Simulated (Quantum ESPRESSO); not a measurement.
**F K-edge XANES of CaF2 (Fluorite, Fm-3m)**

Aim: the near-edge shape at the F K edge of CaF2 (Fluorite, Fm-3m), and what the core hole does to it.

Program: Quantum ESPRESSO 7.5. Level of theory: X-ray absorption near-edge structure, plane-wave PAW PBE, one-electron final states by a Lanczos continued fraction. Results are calculated unless marked as measured.

### Step 1. Starting point

It takes space group Fm-3m (No. 225, cubic). Conventional cell: a = 5.462 Å, b = 5.462 Å, c = 5.462 Å, α = 90.00°, β = 90.00°, γ = 90.00°. Nearest to Ca lie 8 F at 2.37 Å. Nearest to F lie 4 Ca at 2.37 Å. Farther neighbours and most contacts between anions are not listed.

### Step 2. The field without a hole

A plain self-consistent run shows whether there is a gap, which decides the set-up of the core-hole run.

The PAW data sets are made with ld1.x, with reconstruction data.

The input, scf.in:

```
&control
   calculation='scf', prefix='x', pseudo_dir='../pp', outdir='tmp', tprnfor=.true.
/
&system
   ibrav=0, nat=3, ntyp=3, nbnd=16
   ecutwfc=57, ecutrho=360
   occupations='smearing', smearing='mv', degauss=0.015
/
&electrons
   conv_thr=3.0e-08, electron_maxstep=120
   mixing_beta=0.5
/
ATOMIC_SPECIES
Ca 1.0 Ca.pbe-spn-kjpaw.UPF
F3 1.0 F.pbe-n-kjpaw.UPF
F 1.0 F.pbe-n-kjpaw.UPF
CELL_PARAMETERS angstrom
  0.00000000 2.73100000 2.73100000
  2.73100000 0.00000000 2.73100000
  2.73100000 2.73100000 0.00000000
ATOMIC_POSITIONS crystal
Ca   0.00000000 0.00000000 0.00000000
F3   0.75000000 0.75000000 0.75000000
F    0.25000000 0.25000000 0.25000000
K_POINTS automatic
8 8 8 0 0 0
```

On the command line:

```bash
$ OMP_NUM_THREADS=1 mpirun --oversubscribe --bind-to none -np 4 pw.x -nk 4 -in scf.in > scf.out
```

The program printed:

```text
     [... banner and references ...]
using ibrav=0 with symmetry is DISCOURAGED, use correct ibrav instead

     G-vector sticks info
     --------------------

     Using Slab Decomposition

     bravais-lattice index     =            0
     lattice parameter (alat)  =       7.2985  a.u.
     unit-cell volume          =     274.9107 (a.u.)^3
     number of atoms/cell      =            3
     number of atomic types    =            3
     number of electrons       =        24.00
     number of Kohn-Sham states=           16
     kinetic-energy cutoff     =      57.0000  Ry
     charge density cutoff     =     360.0000  Ry
     scf convergence threshold =      3.0E-08
     mixing beta               =       0.5000
     number of iterations used =            8  plain     mixing
     Exchange-correlation= SLA  PW   PBX  PBC
                           (   1   4   3   4   0   0   0)

     celldm(1)=   7.298533  celldm(2)=   0.000000  celldm(3)=   0.000000
     celldm(4)=   0.000000  celldm(5)=   0.000000  celldm(6)=   0.000000

     crystal axes: (cart. coord. in units of alat)
               a(1) = (   0.000000   0.707107   0.707107 )
               a(2) = (   0.707107   0.000000   0.707107 )
               a(3) = (   0.707107   0.707107   0.000000 )

     reciprocal axes: (cart. coord. in units 2 pi/alat)
               b(1) = ( -0.707107  0.707107  0.707107 )
               b(2) = (  0.707107 -0.707107  0.707107 )
               b(3) = (  0.707107  0.707107 -0.707107 )

     PseudoPot. #1 for Ca:     Pseudo is Projector augmented-wave + core cor, Zval = 10.0

     ../pp/F.pbe-n-kjpaw.UPF
     Pseudo is Projector augmented-wave + core cor, Zval =  7.0
     Shape of augmentation charge: PSQ
     Using radial grid of 1105 points,  4 beta functions with:
                l(1) =   0
                l(2) =   0
                l(3) =   1
                l(4) =   1
     Q(r) pseudized with 0 coefficients

     ../pp/F.pbe-n-kjpaw.UPF
     Pseudo is Projector augmented-wave + core cor, Zval =  7.0
     Shape of augmentation charge: PSQ
     Using radial grid of 1105 points,  4 beta functions with:
                l(1) =   0
                l(2) =   0
                l(3) =   1
                l(4) =   1
     Q(r) pseudized with 0 coefficients

     atomic species   valence    mass     pseudopotential
     Ca               10.00     1.00000     Ca( 1.00)
     F3                7.00     1.00000     F ( 1.00)
     F                 7.00     1.00000     F ( 1.00)

     24 Sym. Ops. (no inversion) found

   Cartesian axes

     site n.     atom                  positions (alat units)
         1        Ca     tau(   1) = (   0.0000000   0.0000000   0.0000000  )
         2        F3     tau(   2) = (   1.0606602   1.0606602   1.0606602  )
         3        F      tau(   3) = (   0.3535534   0.3535534   0.3535534  )

     number of k points=    29  Marzari-Vanderbilt smearing, width (Ry)=  0.0150
                       cart. coord. in units 2pi/alat
        k(    1) = (   0.0000000   0.0000000   0.0000000), wk =   0.0039062
        k(    2) = (   0.0883883   0.0883883  -0.0883883), wk =   0.0312500
        k(    3) = (   0.1767767   0.1767767  -0.1767767), wk =   0.0312500
        k(    4) = (   0.2651650   0.2651650  -0.2651650), wk =   0.0312500
        k(    5) = (  -0.3535534  -0.3535534   0.3535534), wk =   0.0156250
[...]
k(   27) = (   0.0000000  -0.3535534   0.5303301), wk =   0.0937500
        k(   28) = (  -0.7071068   0.1767767  -0.0000000), wk =   0.0468750
        k(   29) = (  -0.7071068   0.3535534   0.0000000), wk =   0.0234375

     Dense  grid:    31775 G-vectors     FFT dimensions: (  45,  45,  45)

     Smooth grid:    16049 G-vectors     FFT dimensions: (  36,  36,  36)

     Initial potential from superposition of free atoms

     starting charge      23.9951, renormalised to      24.0000
[...]
ethr =  8.55E-10,  avg # of iterations =  6.5

     total energy              =    -252.80305044 Ry
     estimated scf accuracy    <       0.00000061 Ry

     iteration # 10     ecut=    57.00 Ry     beta= 0.50
     Davidson diagonalization with overlap
     ethr =  8.55E-10,  avg # of iterations =  3.0

     total energy              =    -252.80305050 Ry
     estimated scf accuracy    <       0.00000004 Ry

     iteration # 11     ecut=    57.00 Ry     beta= 0.50
     Davidson diagonalization with overlap
     ethr =  1.61E-10,  avg # of iterations =  5.4

     End of self-consistent calculation

          k = 0.0000 0.0000 0.0000 (  1989 PWs)   bands (ev):

   -32.6607 -16.5491 -15.7798 -13.5966 -13.5966 -13.5966   1.2766   1.2766
     1.2766   3.1249   3.1249   3.1249  10.6702  12.5519  12.5519  14.6060

          k = 0.0884 0.0884-0.0884 (  1995 PWs)   bands (ev):

   -32.6559 -16.5889 -15.8193 -13.6027 -13.6027 -13.5281   1.3463   1.3463
     1.4028   2.9454   3.0540   3.0540  11.0699  12.5843  12.5843  14.4594

          k = 0.1768 0.1768-0.1768 (  1997 PWs)   bands (ev):

   -32.6442 -16.6564 -15.9467 -13.6174 -13.6174 -13.3557   1.5303   1.5303
[...]
k = 0.2652 0.2652-0.2652 (  2006 PWs)   bands (ev):

[...]
k =-0.3536-0.3536 0.3536 (  2006 PWs)   bands (ev):

[...]
k = 0.1768 0.0000 0.0000 (  2005 PWs)   bands (ev):

[...]
k = 0.2652 0.0884-0.0884 (  1992 PWs)   bands (ev):

[...]
k = 0.3536 0.1768-0.1768 (  1992 PWs)   bands (ev):

[...]
k =-0.2652-0.4419 0.4419 (  1993 PWs)   bands (ev):

[...]
k =-0.1768-0.3536 0.3536 (  1998 PWs)   bands (ev):

[...]
k =-0.0884-0.2652 0.2652 (  1992 PWs)   bands (ev):

[...]
k = 0.0000-0.1768 0.1768 (  1985 PWs)   bands (ev):

[...]
k = 0.3536 0.0000 0.0000 (  1996 PWs)   bands (ev):

[...]
k = 0.4419 0.0884-0.0884 (  2001 PWs)   bands (ev):

[...]
k =-0.1768-0.5303 0.5303 (  2002 PWs)   bands (ev):

[...]
k = 0.0000-0.3536 0.3536 (  2005 PWs)   bands (ev):

[...]
k = 0.5303-0.0000 0.0000 (  2004 PWs)   bands (ev):

[...]
k = 0.0000-0.5303 0.5303 (  2003 PWs)   bands (ev):

[...]
k =-0.7071 0.0000 0.0000 (  2012 PWs)   bands (ev):

[...]
k = 0.3536 0.1768 0.0000 (  2000 PWs)   bands (ev):

[...]
k =-0.1768-0.3536 0.5303 (  1994 PWs)   bands (ev):

[...]
k =-0.1768-0.5303 0.7071 (  1996 PWs)   bands (ev):

[...]
k =-0.0884-0.4419 0.6187 (  1996 PWs)   bands (ev):

[...]
k = 0.0000-0.3536 0.5303 (  2004 PWs)   bands (ev):

[...]
k =-0.7071 0.1768-0.0000 (  2004 PWs)   bands (ev):

[...]
1.9042   2.8118   3.0546   3.3425  11.6502  12.9987  13.3157  13.8480

          k =-0.7071 0.3536 0.0000 (  1984 PWs)   bands (ev):

   -32.6166 -16.5343 -16.5343 -13.7023 -13.2616 -13.2616   1.1297   1.2525
     2.3400   2.3400   3.1031   3.2909  11.8295  13.1290  13.3148  13.3148

     the Fermi energy is     7.0190 ev

!    total energy              =    -252.80305051 Ry
     total all-electron energy =     -1760.899510 Ry
     estimated scf accuracy    <       0.00000003 Ry
     smearing contrib. (-TS)   =       0.00000000 Ry
     internal energy E=F+TS    =    -252.80305051 Ry

     The total energy is F=E-TS. E is the sum of the following terms:
     one-electron contribution =     -65.10381404 Ry
     hartree contribution      =      46.27189498 Ry
     xc contribution           =     -31.57401987 Ry
     ewald contribution        =    -120.05197736 Ry
     one-center paw contrib.   =     -82.34513422 Ry

     convergence has been achieved in  11 iterations

     Forces acting on atoms (cartesian axes, Ry/au):

     atom    1 type  1   force =    -0.00000000    0.00000000   -0.00000000
     atom    2 type  2   force =     0.00000000    0.00000000    0.00000000
     atom    3 type  3   force =     0.00000000   -0.00000000   -0.00000000

     Total force =     0.000000     Total SCF correction =     0.000000

     XML data file, charge density, pseudopotentials, collected wavefunctions

=------------------------------------------------------------------------------=
   JOB DONE.
=------------------------------------------------------------------------------=
```

Wall time 10 s (4 MPI ranks of Arm Neoverse V1, shared host); peak memory 0.09 GiB.

Absorbing atoms carry a label of their own (element plus a letter or digit), as the spectrum program needs them as separate species.

The mesh shows a gap of 7.29 eV, so the hole is first treated in a charged cell, without the excited electron.

### Step 3. Spectrum without a core hole, F atom 2

Without a hole the spectrum is the empty density of states of the right symmetry on the absorber, weighted by matrix elements. It needs only the small cell and serves as the baseline.

The absorber has 4 Ca at 2.37 Å (tetrahedral, site symmetry -43m).

The input, xspectra.in:

```
&input_xspectra
   calculation='xanes_dipole', edge='K'
   prefix='x', outdir='tmp', xiabs=2, xe0=7.0258
   xonly_plot=.false., x_save_file='xanes.sav'
   xniter=3000, xcheck_conv=20, xerror=0.005
   xcoordcrys=.false., xepsilon(1)=1, xepsilon(2)=0, xepsilon(3)=0
/
&plot
   xnepoint=413, xemin=-10, xemax=45, terminator=.true., cut_occ_states=.true.
   xgamma=0.4
/
&pseudos
   filecore='../F.wfc'
/
&cut_occ
   cut_desmooth=0.1, cut_stepl=0.05, cut_stepu=0.05, cut_ierror=1e-5
/
7 7 7 0 0 0
```

On the command line:

```bash
$ OMP_NUM_THREADS=1 mpirun --oversubscribe --bind-to none -np 4 xspectra.x -nk 4 -in xspectra.in > xspectra.out
```

The program printed:

```text
     [... banner and references ...]
Reading input_file

     calculation: xanes_dipole

     xepsilon  [cartesian coordinates]:   1.000000   0.000000   0.000000

     xonly_plot: FALSE
        => complete calculation: Lanczos + spectrum plot

     filecore (core-wavefunction file): ../F.wfc

     main plot parameters:
        cut_occ_states: TRUE
        gamma_mode:  constant
        -> using xgamma [eV]:  0.40
        xemin [eV]: -10.00
        xemax [eV]:  45.00
        xnepoint:  413
        xe0 [eV]:   7.025800 (energy zero read in input file)

[...]
Results of STEP 1 successfully written in x_save_file
     x_save_file name:
     ->  xanes.sav
     x_save_file version:  2

     ... End STEP 1 ...

     ... Begin STEP 2 ...

     The spectrum is calculated using the following parameters:
        xe0 [eV]:    7.0258
        the occupied states are elimintate from the spectrum
        xemin [eV]: -10.00
        xemax [eV]:  45.00
        xnepoint:  413
        constant broadening parameter [eV]:    0.400
        Core level energy [eV]:  -696.7
         (from electron binding energy of neutral atoms in X-ray data booklet)

     Cross-section successfully written in xanes.dat

     ... End STEP 2 ...

                                END JOB XSpectra
```

The job ended after 31 s (4 MPI ranks; peak memory 0.08 GiB; 2 min of CPU time).

The F K spectrum, F atom 2, no core hole (energy from the lowest empty level; intensity scaled to a mean of 1 over the first 20 eV; the points at xe0, where the cut of filled states can leave a spike, are interpolated):

```tsv
E (eV)	intensity
-2.0	0.05
-1.4	0.07
-0.8	0.10
-0.2	0.16
0.4	0.33
1.0	0.95
1.6	1.08
2.2	0.94
2.8	1.17
3.4	1.94
4.0	1.86
4.6	0.93
5.2	0.73
5.8	0.61
6.4	0.67
7.0	1.03
7.6	1.11
8.2	1.19
8.8	0.97
9.4	1.10
10.0	1.44
10.6	1.38
11.2	1.20
11.8	0.91
12.4	0.99
13.0	0.64
13.6	0.85
14.2	0.76
14.8	0.90
15.4	0.84
16.0	0.82
16.6	0.96
17.2	0.95
17.8	1.11
18.4	1.20
19.0	0.77
19.6	0.80
20.2	0.73
20.8	0.51
21.4	0.38
22.0	0.31
22.6	0.36
23.2	0.33
23.8	0.35
24.4	0.32
25.0	0.46
25.6	0.72
26.2	0.71
26.8	0.52
27.4	0.67
28.0	0.95
28.6	1.14
29.2	1.27
29.8	0.96
30.4	0.76
31.0	0.72
31.6	0.89
```

Main maxima below 24 eV (height): 1.3 eV (1.22), 3.7 eV (2.30), 7.3 eV (1.23), 8.1 eV (1.22), 10.3 eV (1.46) and 18.3 eV (1.24). A K edge sees empty p states on the absorber.

### Step 4. Another broadening

The final state's lifetime shortens with energy, so measured features broaden above the edge; the saved Lanczos coefficients are redrawn with a width that grows.

The input, xspectra_plot.in:

```
&input_xspectra
   calculation='xanes_dipole', edge='K'
   prefix='x', outdir='tmp', xiabs=2, xe0=7.0258
   xonly_plot=.true., x_save_file='xanes.sav'
   xniter=3000, xcheck_conv=20, xerror=0.005
   xcoordcrys=.false., xepsilon(1)=1, xepsilon(2)=0, xepsilon(3)=0
/
&plot
   xnepoint=413, xemin=-10, xemax=45, terminator=.true., cut_occ_states=.true.
   gamma_mode='variable', gamma_energy(1)=4, gamma_energy(2)=25, gamma_value(1)=0.3, gamma_value(2)=2.5
/
&pseudos
   filecore='../F.wfc'
/
&cut_occ
   cut_desmooth=0.1, cut_stepl=0.05, cut_stepu=0.05, cut_ierror=1e-5
/
7 7 7 0 0 0
```

On the command line:

```bash
$ OMP_NUM_THREADS=1 xspectra.x -in xspectra_plot.in > xspectra_plot.out
```

The program printed:

```text
     [... banner and references ...]
Reading input_file
     -------------------------------------------------------------------------

     calculation: xanes_dipole

     xonly_plot: TRUE
        => only the spectrum plot

     main plot parameters:
        cut_occ_states: TRUE
        gamma_mode:  variable
        -> first, constant up to point ( 4.00, 0.30) [eV]
        -> then, linear up to point (25.00, 2.50) [eV]
        -> finally, constant up to xemax
        xemin [eV]: -10.00
        xemax [eV]:  45.00
        xnepoint:  413
[...]
xemin [eV]: -10.00
        xemax [eV]:  45.00
        xnepoint:  413
        energy-dependent broadening parameter:
         -> first, constant up to point ( 4.00, 0.30) [eV]
         -> then, linear up to point (25.00, 2.50) [eV]
         -> finally, constant up to xemax
        Core level energy [eV]:  -696.7
         (from electron binding energy of neutral atoms in X-ray data booklet)

     Cross-section successfully written in xanes.dat

     -------------------------------------------------------------------------
                                END JOB XSpectra
     -------------------------------------------------------------------------
[key lines of the parts left out:]
Fermi level [eV]:   3.3813
```

Wall time 3.7 s (1 MPI rank); peak memory 0.05 GiB.

With a Lorentzian half width 0.3 eV up to 4 eV, rising linearly to 2.5 eV at 25 eV (counted from xe0, 3.6 eV below the zero used here), the maxima are 1.3 eV (1.30), 3.6 eV (1.88) and 10.1 eV (1.19).

### Step 5. Supercell without a hole, the energy reference

The photon energy needs a difference of total energies, so the cell and mesh of the coming hole run are first run without a hole.

The input, scf.in:

```
&control
   calculation='scf', prefix='x', pseudo_dir='../pp', outdir='tmp', tprnfor=.true.
/
&system
   ibrav=0, nat=12, ntyp=2, nbnd=52
   ecutwfc=57, ecutrho=360
   occupations='fixed'
/
&electrons
   conv_thr=1.2e-07, electron_maxstep=120
   mixing_beta=0.5
/
ATOMIC_SPECIES
Ca 1.0 Ca.pbe-spn-kjpaw.UPF
F 1.0 F.pbe-n-kjpaw.UPF
CELL_PARAMETERS angstrom
  0.00000000 -5.46200000 0.00000000
  -5.46200000 0.00000000 0.00000000
  0.00000000 0.00000000 -5.46200000
ATOMIC_POSITIONS crystal
Ca   0.00000000 0.00000000 0.00000000
Ca   0.50000000 0.00000000 0.50000000
Ca   0.00000000 0.50000000 0.50000000
Ca   0.50000000 0.50000000 0.00000000
F    0.25000000 0.25000000 0.25000000
F    0.75000000 0.25000000 0.75000000
F    0.25000000 0.75000000 0.75000000
F    0.75000000 0.75000000 0.25000000
F    0.75000000 0.75000000 0.75000000
F    0.25000000 0.75000000 0.25000000
F    0.75000000 0.25000000 0.25000000
F    0.25000000 0.25000000 0.75000000
K_POINTS automatic
4 4 4 0 0 0
```

On the command line:

```bash
$ OMP_NUM_THREADS=1 mpirun --oversubscribe --bind-to none -np 4 pw.x -nk 4 -in scf.in > scf.out
```

The program printed:

```text
     [... banner and references ...]
[banner, memory and clock lines left out]
Found identity + ( -0.5000  0.0000 -0.5000) symmetry
     This is a supercell, fractional translations are disabled
     using ibrav=0 with symmetry is DISCOURAGED, use correct ibrav instead

     G-vector sticks info

     bravais-lattice index     =            0
     lattice parameter (alat)  =      10.3217  a.u.
     unit-cell volume          =    1099.6429 (a.u.)^3
     number of atoms/cell      =           12
[...]
atom    2 type  1   force =    -0.00000000   -0.00000000   -0.00000000
     atom    3 type  1   force =    -0.00000000   -0.00000000   -0.00000000
[...]
atom   11 type  2   force =     0.00000014   -0.00000014    0.00000014
     atom   12 type  2   force =     0.00000014    0.00000014   -0.00000014

     Total force =     0.000001     Total SCF correction =     0.000012
     SCF correction compared to forces is large: reduce conv_thr to get better values

     XML data file, charge density, pseudopotentials, collected wavefunctions
[key lines of the parts left out:]
!    total energy              =   -1011.21220273 Ry
convergence has been achieved in  15 iterations
```

Run time: 64 s. Hardware: 4 MPI ranks; peak memory 0.26 GiB.

Reference energy: -95833.033 eV with the cores included.

[end of part 1 of 4]

[Banner, clock and machine lines of the logs are left out without a mark of their own.]

[Logs are printed without paths, hosts, clocks, repeated set-up lines and the standing remarks that a program may print on its own settings, such as how far it seeks lower states.]

[Hosts, paths, dates, database ids (printed as entryN), source tags and the programs' standing remarks are cut or masked in the printed files.]

[Lists of maxima count a maximum above −3 eV only where it reaches 4 % of the highest in the window and stands out from its surroundings by 2 % of it (1.5 % where it reaches 55 %); shoulders and weaker maxima are passed over, and of the rest the first, up to two pre-edge ones and the few strongest are named.]
